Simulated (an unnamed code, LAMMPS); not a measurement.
# Charge trapping in amorphous 21HfO2-79Al2O3 (mol %) (110 atoms)

Does an extra electron or hole in amorphous 21HfO2-79Al2O3 (mol %) (110 atoms) stay spread out, or do the atoms trap it?

Program: the unnamed code. Level of theory: Kohn-Sham DFT, PBE, PAW (set soft_2), plane waves. Results are calculated unless marked as measured.

## (1) Starting point

The cell holds 110 atoms: 5 Hf, 38 Al and 67 O. Cell: a = 10.802 Å, b = 10.802 Å, c = 10.802 Å, α = 90.0°, β = 90.0°, γ = 90.0°. 110 atoms (5 Zr, 38 Al, 67 O) placed at random at 3.36 g/cm³, melted at 5000 K for 10 ps at fixed volume with the Morse and Coulomb pair potential with partial charges (Pedone, Malavasi, Menziani, Cormack and Segre, J. Phys. Chem. B 110, 11780 (2006)). Quenched from 5000 K to 300 K at 50 K/ps and fixed volume, held 5 ps, then minimised at fixed cell. Then Zr was replaced by Hf (the potential has no terms for the new elements, so the cell is a start for a DFT relaxation).

What the set-up can't give: The quench rate of 50 K/ps is many orders above laboratory rates, so the cell is likely richer in defects and strain than a real sample. The network of bonds at the start is that of the classical potential that made the cell, and needn't be the one that DFT or experiment would give. Sampling is at Γ alone, for a cell whose shortest periodic width is 11 Å. The levels lack spin–orbit coupling, which is large for the heavy elements here.

## (2) Single point at the start

The forces at the start show how far the geometry lies from a minimum of this functional.

input.yaml

```yaml
crystal:
  lattice:
    - [10.8017, 0.0, 0.0]
    - [0.0, 10.8017, 0.0]
    - [0.0, 0.0, 10.8017]
  atoms:
    - { symbol: Hf, position: [0.10679, 0.10672, 0.7009] }
    - { symbol: Hf, position: [0.96926, 0.06695, 0.23748] }
    - { symbol: Hf, position: [0.25632, 0.83582, 0.72598] }
    - { symbol: Hf, position: [0.04207, 0.41346, 0.89877] }
    - { symbol: Hf, position: [0.44294, 0.06804, 0.90656] }
    - { symbol: Al, position: [0.01286, 0.72593, 0.2605] }
    - { symbol: Al, position: [0.15646, 0.54276, 0.42792] }
    - { symbol: Al, position: [0.32126, 0.07634, 0.21052] }
    - { symbol: Al, position: [0.50925, 0.88678, 0.37532] }
    - { symbol: Al, position: [0.90234, 0.78285, 0.98375] }
    - { symbol: Al, position: [0.69799, 0.21352, 0.06971] }
    - { symbol: Al, position: [0.42409, 0.75488, 0.99912] }
    - { symbol: Al, position: [0.59305, 0.34573, 0.39045] }
    - { symbol: Al, position: [0.62368, 0.06771, 0.24238] }
    - { symbol: Al, position: [0.55898, 0.47999, 0.64133] }
    - { symbol: Al, position: [0.76971, 0.99992, 0.48792] }
    - { symbol: Al, position: [0.76708, 0.8209, 0.26026] }
    - { symbol: Al, position: [0.23191, 0.30205, 0.55] }
    - { symbol: Al, position: [0.85697, 0.52291, 0.38726] }
    - { symbol: Al, position: [0.053, 0.39232, 0.21281] }
    - { symbol: Al, position: [0.74098, 0.36133, 0.87726] }
    - { symbol: Al, position: [0.5665, 0.88338, 0.69822] }
    - { symbol: Al, position: [0.64646, 0.6373, 0.85709] }
    - { symbol: Al, position: [0.85052, 0.43836, 0.63369] }
    - { symbol: Al, position: [0.35802, 0.31814, 0.78649] }
    - { symbol: Al, position: [0.70103, 0.71409, 0.55612] }
    - { symbol: Al, position: [0.5357, 0.49142, 0.06324] }
    - { symbol: Al, position: [0.42576, 0.69637, 0.4887] }
    - { symbol: Al, position: [0.91876, 0.10181, 0.91586] }
    - { symbol: Al, position: [0.1507, 0.97841, 0.99608] }
    - { symbol: Al, position: [0.81673, 0.55831, 0.0938] }
    - { symbol: Al, position: [0.34188, 0.36388, 0.30279] }
    - { symbol: Al, position: [0.2659, 0.54937, 0.6939] }
    - { symbol: Al, position: [0.1625, 0.69469, 0.0159] }
    - { symbol: Al, position: [0.66865, 0.9332, 0.99164] }
    - { symbol: Al, position: [0.6425, 0.22034, 0.66162] }
    - { symbol: Al, position: [0.60598, 0.58479, 0.3169] }
    - { symbol: Al, position: [0.9638, 0.2418, 0.44258] }
    - { symbol: Al, position: [0.99974, 0.64652, 0.76981] }
    - { symbol: Al, position: [0.20041, 0.92552, 0.4215] }
    - { symbol: Al, position: [0.28717, 0.32554, 0.05613] }
    - { symbol: Al, position: [0.26988, 0.71255, 0.26539] }
    - { symbol: Al, position: [0.83056, 0.90678, 0.74728] }
    - { symbol: O, position: [0.32009, 0.23892, 0.19216] }
    - { symbol: O, position: [0.65544, 0.56121, 0.15484] }
    - { symbol: O, position: [0.50968, 0.88372, 0.959] }
    - { symbol: O, position: [0.29384, 0.62681, 0.40094] }
    - { symbol: O, position: [0.55591, 0.59534, 0.52785] }
    - { symbol: O, position: [0.00519, 0.25175, 0.28366] }
    - { symbol: O, position: [0.78598, 0.11734, 0.17681] }
    - { symbol: O, position: [0.14233, 0.80292, 0.33259] }
    - { symbol: O, position: [0.79736, 0.20402, 0.94137] }
    - { symbol: O, position: [0.91087, 0.47456, 0.21455] }
    - { symbol: O, position: [0.51742, 0.62585, 0.95812] }
    - { symbol: O, position: [0.19687, 0.46343, 0.56449] }
    - { symbol: O, position: [0.41984, 0.94392, 0.74508] }
    - { symbol: O, position: [0.68403, 0.0982, 0.57599] }
    - { symbol: O, position: [0.1793, 0.98405, 0.83463] }
    - { symbol: O, position: [0.28282, 0.74668, 0.90356] }
    - { symbol: O, position: [0.90657, 0.38327, 0.48932] }
    - { symbol: O, position: [0.07745, 0.83584, 0.02138] }
    - { symbol: O, position: [0.62927, 0.35709, 0.0156] }
    - { symbol: O, position: [0.75374, 0.6957, 0.36413] }
    - { symbol: O, position: [0.55971, 0.84191, 0.53805] }
    - { symbol: O, position: [0.05174, 0.60997, 0.92996] }
    - { symbol: O, position: [0.18084, 0.42624, 0.3132] }
    - { symbol: O, position: [0.26724, 0.22372, 0.69011] }
    - { symbol: O, position: [0.9171, 0.88512, 0.27427] }
    - { symbol: O, position: [0.67768, 0.9545, 0.35694] }
    - { symbol: O, position: [0.52908, 0.20284, 0.77879] }
    - { symbol: O, position: [0.9208, 0.77984, 0.80036] }
    - { symbol: O, position: [0.63201, 0.73129, 0.73068] }
    - { symbol: O, position: [0.64974, 0.48821, 0.78972] }
    - { symbol: O, position: [0.1417, 0.64304, 0.16988] }
    - { symbol: O, position: [0.6769, 0.95348, 0.79859] }
    - { symbol: O, position: [0.58942, 0.09363, 0.03965] }
    - { symbol: O, position: [0.4813, 0.44848, 0.3165] }
    - { symbol: O, position: [0.00774, 0.60299, 0.39167] }
    [... 26 atom lines left out ...]
    - { symbol: O, position: [0.51466, 0.72355, 0.33152] }
    - { symbol: O, position: [0.76891, 0.67482, 0.9505] }
    - { symbol: O, position: [0.34526, 0.24176, 0.92999] }
    - { symbol: O, position: [0.16974, 0.95309, 0.58552] }
    - { symbol: O, position: [0.13716, 0.6813, 0.70081] }
    - { symbol: O, position: [0.34022, 0.28572, 0.44188] }
kpoints:
  mp_grid: { grid: [1, 1, 1] }
hamiltonian:
  xc: pbe
scf:
  occupations: { method: fixed }
output:
  forces: true
```

The run is started by

```
> dft run input.yaml --threads 4 --pin off --max-ram 8192MiB --backend cpu --events-out ev --progress --plain --runs-dir out
```

Numbers of over 12 decimals in the logs are rounded to 6 here.

Output:

```text
[...]
Pseudopotentials: kind: paw
Pseudopotential: Hf, paw, valence charge 26, recommended cutoff 420 eV (normal), Hf.paw
Pseudopotential: Al, paw, valence charge 3, recommended cutoff 420 eV (normal), Al.paw
Pseudopotential: O, paw, valence charge 6, recommended cutoff 420 eV (normal), O.paw
[... 5 lines on functional and potentials left out ...]
Crystal: 110 atoms, lattice volume = 1260.307 Å³
Basis set: ecut = 420 eV, 24573 PW (Γ), exchange–correlation on 150×150×150 points (8 copies of the dense FFT grid, shifted against one another)
Bands: 433, of which v1, the nominal top of the filled ones, is band 323 counted from 1 (322 counted from 0)
Symmetry: 1 space group operations
Space group: P1 (ITA 1), of the structure as read, at distance tolerance 1.1e-4 Å
k-points: 1
[... 7 lines on functional and potentials left out ...]
Initial density: superposition of atomic densities (neutral atoms: chi_scale 0, normalization atom), corrected by the library's trained network
Initial wavefunctions: pseudopotential atomic-orbital guess
[...]
SCF iter   1: F=—  HF=-137200.496235 eV  |F-HF|=—  |Δ(HF+E_count)|=         —  Δρ=2.53e-3  dr2=7.82e-2  ethr=1.77e-3  ⟨swp⟩=5.0  Hψ=1353  notcnv=0  defer=108
preconditioner: auto → Resta (q_TF=auto, 2.441 Å⁻¹)  ε∞=3.9  [insulator: Δε(μ)=3.629 eV  Ē_g=15.140 eV  n_scr=304 (ndim 8)  ℏωp=25.7 eV  f_vac=0.051  ε∞_Penn≈3.9]
SCF iter   2: F=—  HF=-137200.495569 eV  |F-HF|=—  |Δ(HF+E_count)|=   6.65e-4  Δρ=1.36e-3  dr2=1.91e-2  ethr=1.21e-5  ⟨swp⟩=2.0  Hψ=746  notcnv=0  defer=108
SCF iter   3: F=—  HF=-137200.500062 eV  |F-HF|=—  |Δ(HF+E_count)|=   4.49e-3  Δρ=5.83e-4  dr2=5.32e-3  ethr=2.95e-6  ⟨swp⟩=2.0  Hψ=589  notcnv=0  defer=98
automatic band count: iteration 3 solves 423 bands in place of 433: the levels show a gap, and the empty bands left out lie too high to hold charge; the band table lists the bands solved (type scf.n_extra_bands for more)
SCF iter   4: F=—  HF=-137200.500692 eV  |F-HF|=—  |Δ(HF+E_count)|=   6.30e-4  Δρ=1.59e-4  dr2=3.89e-4  ethr=8.23e-7  ⟨swp⟩=2.0  Hψ=579  notcnv=0  defer=98
SCF iter   5: F=—  HF=-137200.500795 eV  |F-HF|=—  |Δ(HF+E_count)|=   1.03e-4  Δρ=1.14e-4  dr2=1.49e-4  ethr=6.02e-8  ⟨swp⟩=2.0  Hψ=653  notcnv=0  defer=97
SCF iter   6: F=—  HF=-137200.500781 eV  |F-HF|=—  |Δ(HF+E_count)|=   1.34e-5  Δρ=3.01e-5  dr2=1.22e-5  ethr=2.31e-8  ⟨swp⟩=2.0  Hψ=653  notcnv=0  defer=95
SCF iter   7: F=—  HF=-137200.498826 eV  |F-HF|=—  |Δ(HF+E_count)|=   1.96e-3  Δρ=1.48e-5  dr2=2.53e-6  ethr=1.89e-9  ⟨swp⟩=2.0  Hψ=746  notcnv=0  defer=95
SCF iter   8: F=—  HF=-137200.498827 eV  |F-HF|=—  |Δ(HF+E_count)|=   1.18e-6  Δρ=7.56e-6  dr2=6.74e-7  ethr=3.92e-10  ⟨swp⟩=2.0  Hψ=651  notcnv=0  defer=95
SCF iter   9: F=-137200.498828 eV  HF=-137200.498828 eV  |F-HF|=2.56e-8  |Δ(HF+E_count)|=   3.14e-7  Δρ=1.94e-6  dr2=5.89e-8  ethr=1.55e-11  ⟨swp⟩=2.0  Hψ=1403  notcnv=0
SCF 1 converged in 9 iterations: F = -137200.498828 eV  dr2 = 5.89e-8
[...]
SCF converged after 9 iterations
Free energy (F): -137200.498828 eV
Harris-Foulkes:  -137200.498828 eV  (|F-HF|=2.56e-8)
Internal energy: -137200.498828 eV  (E = F + TS)
E sigma→0 (E₀):  -137200.498828 eV
Fermi energy:    6.100906 eV
--- Per-component energies (eV) ---
[...]
Σ components = -137200.498828   (vs F -137200.498828, Δ=0.00e0)
--- Forces (eV/Å), atoms counted from 1 ---
  atom   1  Hf    -0.42160651     0.33562143     0.40273193
  atom   2  Hf    -0.87274052    -0.18254501    -0.57783477
  atom   3  Hf     0.09855454    -0.72688059    -0.02547161
  atom   4  Hf     0.30047499    -0.74484699    -0.42621073
[...]
atom 110  O      0.97508486    -0.70303750    -0.45484241
  max |Σ_I F_I| component: 9.24e-5 eV/Å
```

The job ended after 15 s (4 threads of Intel Xeon Platinum 8375C at 2.90GHz (Ice Lake), shared host; peak memory 1.7 GiB; 53 s of CPU time).

The r.m.s. force at the start is 0.44 eV/Å.

## (3) Relaxation

With the cell held, the atoms are moved downhill towards a nearby minimum.

input.yaml

```yaml
crystal:
  lattice:
    - [10.8017, 0.0, 0.0]
    - [0.0, 10.8017, 0.0]
    - [0.0, 0.0, 10.8017]
  atoms:
    [... the 110 atom lines of step 2 ...]
kpoints:
  mp_grid: { grid: [1, 1, 1] }
hamiltonian:
  xc: pbe
scf:
  occupations: { method: fixed }
output:
  forces: true
relax:
  f_tol: 0.05
  max_steps: 120
```

Output:

```text
[...]
Crystal: 110 atoms, lattice volume = 1260.307 Å³
Basis set: ecut = 420 eV, 24573 PW (Γ), exchange–correlation on 150×150×150 points (8 copies of the dense FFT grid, shifted against one another)
Bands: 433, of which v1, the nominal top of the filled ones, is band 323 counted from 1 (322 counted from 0)
Symmetry: 1 space group operations
[...]
k-points: 1
[...]
SCF iter   1: F=—  HF=-137200.496234 eV  |F-HF|=—  |Δ(HF+E_count)|=         —  Δρ=2.53e-3  dr2=7.82e-2  ethr=1.77e-3  ⟨swp⟩=5.0  Hψ=1353  notcnv=0  defer=108
[...]
SCF iter   6: F=-137200.498823 eV  HF=-137200.498819 eV  |F-HF|=3.61e-6  |Δ(HF+E_count)|=   1.28e-5  Δρ=3.01e-5  dr2=1.22e-5  ethr=9.67e-9  ⟨swp⟩=2.0  Hψ=1322  notcnv=0
SCF 1 converged in 6 iterations: F = -137200.498823 eV  dr2 = 1.22e-5
[...]
relax step   1: F+E_penalty+E_count = -137200.49882262 eV  Δ(F+E_penalty+E_count) = +0.000e0 eV  max|allowed force component| = 1.505e0 eV/Å  Δτ_max = 0.0000 Å  (6 SCF iters, dr2 threshold 6.25e-5 eV, accepted)
[... from here on, the SCF cycles and remarks between the steps are left out ...]
relax step   2: F+E_penalty+E_count = -137201.60026341 eV  Δ(F+E_penalty+E_count) = -1.101e0 eV  max|allowed force component| = 7.544e-1 eV/Å  Δτ_max = 0.0935 Å  (6 SCF iters, dr2 threshold 1.00e-4 eV, accepted)
relax step   3: F+E_penalty+E_count = -137202.26167132 eV  Δ(F+E_penalty+E_count) = -6.614e-1 eV  max|allowed force component| = 6.212e-1 eV/Å  Δτ_max = 0.0912 Å  (7 SCF iters, dr2 threshold 3.56e-5 eV, accepted)
relax step   4: F+E_penalty+E_count = -137202.85616772 eV  Δ(F+E_penalty+E_count) = -5.945e-1 eV  max|allowed force component| = 5.728e-1 eV/Å  Δτ_max = 0.2000 Å  (7 SCF iters, dr2 threshold 9.69e-5 eV, accepted)
relax step   5: F+E_penalty+E_count = -137203.27070464 eV  Δ(F+E_penalty+E_count) = -4.145e-1 eV  max|allowed force component| = 1.905e-1 eV/Å  Δτ_max = 0.2000 Å  (7 SCF iters, dr2 threshold 1.00e-4 eV, accepted)
relax step   6: F+E_penalty+E_count = -137203.41162208 eV  Δ(F+E_penalty+E_count) = -1.409e-1 eV  max|allowed force component| = 1.128e-1 eV/Å  Δτ_max = 0.2000 Å  (8 SCF iters, dr2 threshold 4.02e-6 eV, accepted)
relax step   7: F+E_penalty+E_count = -137203.42476719 eV  Δ(F+E_penalty+E_count) = -1.315e-2 eV  max|allowed force component| = 5.886e-2 eV/Å  Δτ_max = 0.0524 Å  (9 SCF iters, accepted)
relax step   8: F+E_penalty+E_count = -137203.42601649 eV  Δ(F+E_penalty+E_count) = -1.249e-3 eV  max|allowed force component| = 1.278e-2 eV/Å  Δτ_max = 0.0165 Å  (7 SCF iters, accepted)
SCF converged after 7 iterations
Free energy (F): -137203.426016 eV
[...]
Internal energy: -137203.426016 eV  (E = F + TS)
E sigma→0 (E₀):  -137203.426016 eV
Fermi energy:    6.155120 eV
[...]
--- Forces (eV/Å), atoms counted from 1 ---
  atom   1  Hf     0.01091756    -0.00677918    -0.00423383
  atom   2  Hf     0.01278185    -0.00335148    -0.00710572
  atom   3  Hf    -0.00619639    -0.00051454    -0.00791855
  atom   4  Hf    -0.00011026     0.00148897     0.00436794
  atom   5  Hf    -0.00950060     0.00843067     0.00414066
  atom   6  Al     0.00155571    -0.00268076    -0.00159894
  atom   7  Al     0.00420131    -0.00044095     0.00194679
  atom   8  Al     0.00131309     0.00460212     0.00047693
  atom   9  Al     0.00142247     0.00040559    -0.00776855
  atom  10  Al     0.00152642    -0.00093682    -0.00032905
  atom  11  Al    -0.00438434     0.00643451    -0.00191980
  atom  12  Al     0.00442826    -0.00357602    -0.00212441
  atom  13  Al    -0.00111560     0.00119272    -0.00104236
  atom  14  Al    -0.00801720     0.00451069     0.00263035
[...]
atom 109  O     -0.00164976     0.00202359    -0.00120720
  atom 110  O     -0.00129751     0.00007378    -0.00123867
  max |Σ_I F_I| component: 8.59e-5 eV/Å
--- Relaxed structure (8 steps of the walk, 8 accepted, 0 SCFs on fresh bases) ---
  F+E_penalty+E_count = -137203.42601649 eV   max|allowed force component| = 1.278e-2 eV/Å
  atoms:
    - { symbol: Hf, position: [0.106358, 0.105230, 0.707983] }
    - { symbol: Hf, position: [0.954700, 0.070009, 0.233264] }
    - { symbol: Hf, position: [0.269926, 0.833643, 0.712974] }
    - { symbol: Hf, position: [0.048198, 0.407079, 0.898595] }
[...]
- { symbol: O, position: [0.342384, 0.271168, 0.446176] }
```

It took 98 s on 4 threads; peak memory 1.7 GiB.

The relaxation converged after 8 steps, 2.93 eV below its start, with a largest force component of 0.013 eV/Å.

(Continued in part 2 of 4.)

[Logs are printed without paths, hosts, clocks, repeated set-up lines and the standing remarks that a program may print on its own settings, such as how far it seeks lower states.]

[Hosts, paths, dates, database ids (printed as entryN), source tags and the programs' standing remarks are cut or masked in the printed files.]
